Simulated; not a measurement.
Records of electronic-structure calculations.

**LuTiGe: parallel and opposed starts**

It takes space group P4/nmm (No. 129, tetragonal). Conventional cell: a = 3.985 Å, b = 3.985 Å, c = 7.518 Å, α = 90.00°, β = 90.00°, γ = 90.00°. Lu has 5 Ge at 2.91 to 3.02 Å nearest. Nearest to Ti lie 4 Ge at 2.75 Å and 4 Ti at 2.82 Å. Nearest to Ge lie 4 Ti at 2.75 Å and 5 Lu at 2.91 to 3.02 Å. Farther neighbours are not listed.

* method: PBE; plane-wave spin-polarised DFT, collinear, default PAW files, self-consistent single point (and 1 further level or step)
* program: unnamed code
* settings of one run: cutoff 420 eV, 10×10×6 k-mesh, Fermi-Dirac occupations, smearing width 0.15 eV, start orbitals atoms, PAW set soft 2
* cost: 2 runs, 5 min in all on 4 threads of Arm Neoverse V1, shared host (the runs of this entry)
* notes: The program’s warnings: seeded moment not kept. Functional: PBE. The cell is a computed entry of a database, at its computed volume; whether it is the phase that this substance takes at low temperature was not checked, so the results belong to this structure alone.
* lowest state found: non-magnetic
* starts that kept a moment: 0 of 2

None of the 2 starts keeps a moment, so these runs find no magnetism at this level; orders in larger cells may still exist. The runs' energies spread over under 0.001 meV an atom.

[Hosts, paths, dates, database ids (printed as entryN), source tags and the programs' standing remarks are cut or masked in the printed files.]

[Where a cell is said to come from a database of computed structures, the database is the Materials Project.]
